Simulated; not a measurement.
**Angle-resolved view of the (210) face of CsCl-type CaCd (slab Ca6Cd5)**

Aim: the bands that angle-resolved photoemission would see on the (210) face of CsCl-type CaCd (slab Ca6Cd5), and the vacuum level.

Method: DFT, PBEsol, plane-wave PAW, default files, scalar-relativistic, in the first sound run; inputs show where later runs differ.

Most raw output is cut from this account.

## 1. The starting structure

The cell holds 11 atoms: 6 Ca and 5 Cd. Cell: a = 3.809 Å, b = 8.518 Å, c = 21.518 Å, α = 90.0°, β = 90.0°, γ = 90.0°. It derives from CaCd. How the cell was made: not stoichiometric; both faces alike. Regions: L1, 1 atom (1 Ca); L2, 1 atom (1 Cd); L3, 1 atom (1 Ca); mid, 5 atoms (3 Cd and 2 Ca); rest, 3 atoms (2 Ca and 1 Cd). Vacuum lies along c.

## 2. Layer-resolved bands, DOS and potential

The main run: bands along the zone's path, each state's share in the top and middle regions, the DOS and the planar potential.

The input, input.yaml:

```yaml
crystal:
  lattice:
    - [3.80926031, 0.0, 0.0]
    - [0.0, 8.5177649972, 0.0]
    - [0.0, 0.0, 21.5177649972]
  atoms:
    - { symbol: Ca, position: [1.0, 0.2990869814, 0.6896718626] }
    - { symbol: Cd, position: [0.5, 0.0097838705, 0.6494781945] }
    - { symbol: Ca, position: [1.0, 0.7077336255, 0.6176199318] }
    - { symbol: Cd, position: [0.5, 0.408760851, 0.579169607] }
    - { symbol: Ca, position: [1.0, 0.108760851, 0.539584804] }
    - { symbol: Cd, position: [0.5, 0.808760851, 0.5] }
    - { symbol: Ca, position: [1.0, 0.508760851, 0.460415196] }
    - { symbol: Cd, position: [0.5, 0.208760851, 0.420830393] }
    - { symbol: Ca, position: [1.0, 0.9097880765, 0.3823800682] }
    - { symbol: Cd, position: [0.5, 0.6077378315, 0.3505218055] }
    - { symbol: Ca, position: [1.0, 0.3184347206, 0.3103281374] }
kpoints:
  mp_grid: { grid: [10, 6, 1] }
scf:
  occupations: { method: fermi_dirac, width: 0.05 }
  n_extra_bands: 20
hamiltonian:
  xc: pbesol
  pseudopotentials: { kind: paw }
output:
  forces: true
  write_potential: true
  volumetric_format: []
  dos:
    projected: true
    de: 0.05
    e_range: [-30, 12]
    method: { smearing: { sigma: 0.15, scheme: gaussian } }
  eigenstates:
    kpoints:
      - [0.5, 0.0, 0.0]
      - [0.45833333, 0.0, 0.0]
      - [0.41666667, 0.0, 0.0]
      - [0.375, 0.0, 0.0]
      - [0.33333333, 0.0, 0.0]
      - [0.29166667, 0.0, 0.0]
      # [... 28 more points ...]
      - [0.5, 0.16666667, 0.0]
      - [0.5, 0.08333333, 0.0]
    e_range: [-8.0, 4.0]
    unfold:
      supercell_matrix: [[1, 0, 0], [0, 1, 0], [0, 0, 1]]
      layers:
        axis: 3
        edges: [0.124435, 0.430727, 0.430827, 0.569172, 0.569272, 0.875564]
```

Command:

```console
$ dft run input.yaml --threads 8 --pin off --max-ram 20480MiB --backend cpu --events-out ev --progress --plain --runs-dir out
```

The job ended after 23 s (8 threads of Intel Xeon at 2.60GHz (Ice Lake), shared host; peak memory 3.6 GiB).

Numbers from this step:

* free energy: -51683.6591 eV
* energy at zero smearing: -51683.6307 eV
* smearing term TS: 0.05682 eV
* Fermi energy: 2.515 eV
* symmetry operations: 4
* zero of energy: Fermi level
* share of occupied states in no projected shell: 0.0582 of the occupied states in the window
* DOS at the Fermi level: 7.038 states/eV/cell
* work function, upper face: 2.877 eV
* work function, lower face: 2.877 eV

A(k,E), total over k along the path and E. Zero: Fermi level.

Ten even steps from '_' (0.0 eV⁻¹) to '@' (10.7 eV⁻¹), each cell a mean:
```
####%%@@@@@@@@@@@@@@@@%%%%%%%%%%%%######%%%%##%%@@@@@@%%%%%%%%%%%%@@%%####
##********####################**********######**++++++**##########******##
******++----==**%%@@@@@@@@%%########******##++++++++++++++========++******
::::..::--++##****++======++**++====++++++++####++--::----==++++==--::::::
========++**====----------::----==--::::::::--==****==::::....::::--======
----==**++----..............::::::::--------====++**++++======------------
**####======----::::............--==--------------++##++++++====++++++++**
::..::--==::::::::::::::::..::--::::::::::::::::..__::++------::::::::::::
........__::::::::::::::::::..__..........______....____----::--==::::....
____..________..::::::..::......____________....______....::--::..::..____
====..______________........................______....__________..::::====
::::----::__________________________________......______....::::::::::::::
........::==--::______________..............________..::::::------::::....
........____..--====--------::..________________..::::..--::::............
____..__......______......................::::::....--::__________________
______....__........________..::....::::....__..----______________________
__________....______......................::--::__________________________
______________......____________....::::..________________________________
____________________............__________________________________________
__________________________________________________________________________
__________________________________________________________________________
__________________________________________________________________________
```
Columns: k along the path (Å⁻¹) from 0 to 2.39 (not evenly spaced); rows upwards: E (eV) from -7.7 to 2.55.

A(k,E), top over k along the path and E. Zero: Fermi level.

Ten even steps from '_' (0.01 eV⁻¹) to '@' (3.99 eV⁻¹), each cell a mean:
```
####%%%%@@@@@@%%%%%%%%%%##%%%%%%################@@@@%%##%%%%%%%%@@@@%%####
##******####%%%%%%##********##**********######**++++++**##########****####
######++==--==##@@@@@@@@@@%%######**********++++++++****++======++++**####
::::..::--++##**++++======++**++==++++++****####++------====++++====--::::
====++++****====----------::::--==--::::::----==**##++--::::..::----======
------++==--::..............::::::::============++**++++======------------
++**++----==----::::............--==--------------==**++++==----==++++++++
....::----::::::::::::::::::::--::......::::::....__::----------::........
..::....__..::::..::::..::::::__..........______....____::::::----::::::..
____..________..::::............____________....______....::::::......____
==--..______________........................______....__________....::--==
....----::__________________________________......______....::::::::::::..
::::....::----..______________..............________..::::::::::::::::::::
........____..::------------::________________..::--::..::::..............
____..__......________..................::::--::..__::::__________________
________..__........________......::::::....____::::______________________
__________..______..................____..::::::__________________________
______________....______________..........________________________________
______________________........____________________________________________
__________________________________________________________________________
__________________________________________________________________________
__________________________________________________________________________
```
Columns: k along the path (Å⁻¹) from 0 to 2.39 (not evenly spaced); rows upwards: E (eV) from -7.7 to 2.55.

A(k,E), middle over k along the path and E. Zero: Fermi level.

Values in eV⁻¹, 12 rows by 16 columns, each cell a mean:
```
1.83 2.07 2.27 2.60 2.43 2.27 2.23 2.04 2.10 2.22 2.09 2.03 1.92 1.89 1.87 1.78
1.04 0.82 0.98 1.58 1.75 1.73 1.66 1.68 1.79 1.86 0.97 0.84 1.20 1.33 1.21 1.11
0.84 0.93 1.31 1.10 0.79 0.78 0.91 0.73 0.53 0.65 1.51 0.94 0.64 0.59 0.61 0.82
1.87 1.81 1.25 0.54 0.36 0.33 0.40 0.89 1.13 1.19 1.47 2.05 1.61 1.48 1.62 1.77
0.33 0.64 0.70 0.66 0.61 0.57 0.55 0.60 0.50 0.38 0.35 0.66 1.20 1.01 0.85 0.44
1.06 0.32 0.08 0.33 0.51 0.58 0.61 0.38 0.36 0.36 0.25 0.38 0.44 0.72 0.87 1.07
0.87 1.13 0.80 0.18 0.09 0.09 0.23 0.42 0.44 0.44 0.36 0.24 0.58 0.87 0.97 0.88
0.57 0.35 0.58 1.13 1.21 1.17 0.54 0.19 0.13 0.23 0.43 0.79 0.97 0.71 0.56 0.56
0.05 0.39 0.38 0.18 0.18 0.23 0.64 0.51 0.42 0.57 0.97 0.56 0.05 0.03 0.03 0.03
0.01 0.02 0.25 0.51 0.42 0.33 0.45 0.80 0.94 0.69 0.09 0.03 0.01 0.01 0.01 0.01
0.01 0.01 0.02 0.04 0.15 0.26 0.13 0.05 0.03 0.02 0.02 0.01 0.01 0.01 0.01 0.01
0.01 0.01 0.01 0.01 0.01 0.01 0.01 0.01 0.01 0.01 0.01 0.01 0.01 0.01 0.01 0.01
```
Columns: k along the path (Å⁻¹) from 0 to 2.39 (not evenly spaced); rows upwards: E (eV) from -7.7 to 2.55.

Peaks of A(k,E) at the labelled points: for each region the eleven nearest the zero at most, each over 6 % of that point's highest, and the highest may be left out; weight and spread sum the levels within three half widths or 0.3 eV, so near peaks share levels. Peaks of the spectral function, the first 40 of 132 rows:

```
point  weight on  E (eV)  A (1/eV)  weight near the peak  rms spread of levels (eV)
    X      total    -1.5     4.295                     1                          0
    X      total   -0.68     8.878                     4                      0.117
    X      total   -0.46     8.957                     5                      0.179
    X      total   -0.22     5.397                     3                      0.118
    X      total    0.18     5.461                     3                      0.112
    X      total     0.4     7.846                     3                      0.112
    X      total    0.76     4.911                     1                          0
    X      total    1.42      10.7                     5                      0.144
    X      total     1.7     11.97                     5                      0.136
    X      total    2.12     8.731                     4                      0.132
    X      total     2.4     7.394                     5                      0.178
    X        top   -2.42     3.721                 0.955                      0.017
    X        top    -1.5     1.827                 0.433                          0
    X        top   -0.68     2.477                 1.267                      0.111
    X        top   -0.46      3.26                 1.616                      0.171
    X        top   -0.22     1.894                 1.099                      0.118
    X        top    0.18     1.855                 1.163                      0.106
    X        top     0.4     3.272                 1.163                      0.106
    X        top    0.76     2.205                 0.462                          0
    X        top    1.42     4.415                 1.971                       0.14
    X        top     1.7     4.732                 2.067                      0.138
    X        top    2.12     3.214                 1.359                      0.124
    X     middle    -1.5      0.64                 0.133                          0
    X     middle    -0.7     3.984                 1.464                      0.116
    X     middle   -0.46     2.431                 1.765                      0.184
    X     middle   -0.22     1.607                 0.802                      0.118
    X     middle    0.18     1.749                 0.673                      0.122
    X     middle    0.42     1.321                 0.673                      0.122
    X     middle    0.76     0.498                 0.075                          0
    X     middle    1.36     1.871                 0.572                      0.052
    X     middle     1.7     2.491                 0.858                      0.125
    X     middle    2.12     2.287                 1.277                      0.142
    X     middle     2.2     2.168                 1.277                      0.142
    Γ      total   -1.84     4.342                     1                          0
    Γ      total   -1.38     4.442                     1                          0
    Γ      total   -1.04      4.43                     1                          0
    Γ      total   -0.56      4.28                     1                          0
    Γ      total    0.18     4.486                     1                          0
    Γ      total    0.64     8.308                     2                      0.017
    Γ      total    1.08     6.554                     4                      0.107
```

The DOS has structure finer than the step of the table below, so its rows give means over 1 eV, whole bins alone (the curve runs from -25.1 to 2.27 eV). Peaks (eV: height): total -23.0: 37.4, -22.6: 40.2, -22.2: 42.0, -8.5: 126; Cd 4d -8.5: 125; Cd 5s -3.6: 3.45, -0.4: 0.856; Ca 4s -5.0: 1.14, -2.2: 1.74, -1.7: 2.37, -0.9: 3.16.

* holds the states left over by the projection beside any projected weight of its own, shared among the starred shells. Table of DOS by E, zero at the Fermi level; means over each step; 7 of 8 lines; values in states/eV/cell:

```
E (eV)    total    Cd 4d   Cd 5s   Ca 4s   Ca 3d*   Cd 5p*    Ca 4p
   -24  0.00737        0  1.1e-5  6.2e-6        0        0        0
   -23     21.4  0.00691  0.0337  0.0198        0   1.0e-4        0
   -22     14.6  0.00770  0.0296  0.0167        0   1.0e-4        0
   -21        0        0       0       0        0        0        0
   -20        0        0       0       0        0        0        0
   -19        0        0       0       0        0        0        0
   -18        0        0       0       0        0        0        0
   -17        0        0       0       0        0        0        0
   -16        0        0       0       0        0        0        0
   -15        0        0       0       0        0        0        0
   -14        0        0       0       0        0        0        0
   -13        0        0       0       0        0        0        0
   -12        0        0       0       0        0        0        0
   -11        0        0       0       0        0        0        0
   -10        0        0       0       0        0        0        0
    -9     26.7     26.5  0.0244  0.0592   0.0202   0.0169  0.00959
    -8     23.3     23.3  0.0300  0.0231   0.0149   0.0125  0.00638
    -7        0        0       0       0        0        0        0
    -6    0.666  0.00127   0.333   0.323  0.00192  0.00204  0.00403
    -5     2.10   0.0118    1.22   0.819   0.0139   0.0139   0.0220
    -4     3.70   0.0303    2.76   0.746   0.0645   0.0567   0.0389
    -3     2.93   0.0184    2.42   0.233    0.135    0.114   0.0138
    -2     2.57   0.0107   0.626    1.52    0.220    0.189  0.00507
    -1     5.59   0.0270   0.544    2.77     1.21     1.02  0.00912
     0     8.57   0.0179   0.522    1.42     3.60     3.01  0.00376
     1     10.7   0.0185   0.242   0.943     5.16     4.30  0.00214
```

Sums over each group's atoms; a table of it gives point samples, which can step over narrow peaks. The DOS of the group by E, zero at the Fermi level; 7 of 18 lines; values in states/eV:

```
E (eV)  middle: Cd 4d  layer 2: Cd 4d  other layers: Cd 4d  middle: Cd 5s  other layers: Ca 4s  middle: Ca 4s  layer 2: Cd 5s
   -24              0               0                    0              0                    0              0               0
   -22        0.00478         0.00141              0.00141         0.0162              0.00402        0.00769         0.00377
   -20              0               0                    0              0                    0              0               0
   -18              0               0                    0              0                    0              0               0
   -16              0               0                    0              0                    0              0               0
   -14              0               0                    0              0                    0              0               0
   -12              0               0                    0              0                    0              0               0
   -10              0               0                    0              0                    0              0               0
    -8           2.02           0.107                0.107        0.00169               6.8e-5         8.9e-5          5.5e-4
    -6         6.6e-4          1.7e-4               1.7e-4          0.250               0.0669          0.208          0.0438
    -4         0.0206         0.00532              0.00532           1.64                0.288          0.199           0.564
    -2        0.00519         0.00204              0.00204          0.369                0.492          0.473           0.117
     0         0.0101         0.00247              0.00247          0.207                0.349          0.345           0.108
     2        0.00837         0.00249              0.00249         0.0973                0.199          0.169          0.0208
```

Simulated valence spectra by photon energy, shown to 13 eV, since a deeper line would dwarf them at some energies; the 100 % can be that line's tail at the edge; this run's widths, added to any smearing of the DOS itself: Gaussian 0.45 eV, Lorentzian 0.2 eV. Intensity against binding energy, zero at the Fermi level; values in % of the maximum within 13 eV:

```
binding energy (eV)  21.2 eV  100 eV  600 eV  1486.7 eV  5950 eV
                 -1    0.410   0.448  0.0462     0.0484   0.0966
                  0     10.8    11.1   0.345      0.359     1.14
                  1     7.94    9.13   0.513      0.616     2.03
                  2     2.06    2.82   0.324      0.431     1.58
                  3     1.23    2.20   0.469      0.718     3.38
                  4    0.829    2.07   0.597      0.892     3.98
                  5    0.530    1.25   0.473      0.629     2.22
                  6    0.525   0.721   0.507      0.558     1.05
                  7     1.25    1.25    1.25       1.27     1.32
                  8     22.9    20.1    23.6       24.3     24.7
                  9     29.9    32.7    29.2       28.3     27.9
                 10     1.34    1.42    1.33       1.32     1.32
                 11    0.453   0.513   0.454      0.450    0.454
                 12        -   0.295   0.233      0.230    0.234
```

Maxima picked by a test of local sharpness, so broad peaks and shoulders can be missing; peaks within 0.45 eV of a curve's cut are left out. Valence peaks, by row:

```
photon energy (eV)  binding energy (eV)  height (% of the maximum within 13 eV)  main shell  its share (%)
              21.2                 8.55                                     100       Cd 4d          99.67
              21.2                 0.35                                   18.39      Ca 3d*          94.54
               100                23.05                                   225.8       Ca 3p          99.98
               100                 8.55                                     100       Cd 4d          99.58
               100                  0.4                                   19.21      Ca 3d*          90.89
               600                22.95                                   26.38       Ca 3p          99.88
               600                 8.55                                     100       Cd 4d          99.97
              1487                22.55                                   19.22       Ca 3p          99.77
              1487                  8.5                                     100       Cd 4d          99.96
              5950                 22.5                                   19.51       Ca 3p          99.45
              5950                  8.5                                     100       Cd 4d          99.84
              5950                  3.6                                   4.434       Cd 5s           91.3
```

The planar mean, electrostatic potential oscillates, so the rows of the table below give means over windows of 1 Å about each position, cut where the curve ends. Its maxima inside the range that stand out by 2 % of the span (Å: eV): 7.3: -4.16, 9.1: -3.54, 10.8: -3.36, 12.4: -3.54, 14.2: -4.16. Its minima: 7.0: -4.34, 8.2: -5.43, 9.9: -4.51, 11.7: -4.51, 13.3: -5.43, 14.5: -4.34.

From the Fermi level. Planar mean, electrostatic potential against z; means over each step:

z (Å), planar mean, electrostatic potential (eV) and a bar from the least value:
```
        0       2.88 ##############################
        1       2.88 ##############################
        2       2.88 ##############################
        3       2.87 ##############################
        4       2.80 ##############################
        5       2.38 ############################
        6      -0.09 ###################
        7      -3.99 ####
        8      -5.00 
        9      -3.95 ####
       10      -4.24 ###
       11      -3.78 #####
       12      -4.06 ####
       13      -4.70 #
       14      -4.50 ##
       15      -2.60 #########
       16       1.61 #########################
       17       2.67 #############################
       18       2.85 ##############################
       19       2.87 ##############################
       20       2.88 ##############################
       21       2.88 ##############################
```

The spectra weight each projected shell by its atomic cross section (Dirac–Hartree–Slater) and angular factor, for unpolarised light with the analyser at 54.7° from the beam. Broadening, on top of any smearing of the DOS itself: a Gaussian of 0.45 eV and a Lorentzian of 0.2 eV plus 0 times the binding energy (full widths), Fermi edge at 300 K. Each atom is damped by exp[−depth/(λ cos θ)], θ = 75° from the normal, λ from the universal curve. Curves are cut 10 eV under the photon energy, above any shell that the free atom's threshold puts out of reach, or at the lower edge of the window: 11.2 eV at 21.2 eV, 25.1 eV at 100 eV, 25.1 eV at 600 eV, 25.1 eV at 1486.7 eV and 25.1 eV at 5950 eV. A star in tables and legends marks shells that hold the states left over by the projection (5.8 % of the filled ones), a stand-in for orbitals that the files don't project on. Dipole terms alone, which is rough above 3 keV; no background, satellites or final-state effects.

(Continued in part 2 of 2.)

[Logs are printed without paths, hosts, clocks, repeated set-up lines and the standing remarks that a program may print on its own settings, such as how far it seeks lower states.]

[Hosts, paths, dates, database ids (printed as entryN), source tags and the programs' standing remarks are cut or masked in the printed files.]

[Maps of the electrostatic potential energy from the program leave out the sawtooth potential of an applied field or a dipole correction, so their vacuum need not be flat; work functions include it.]
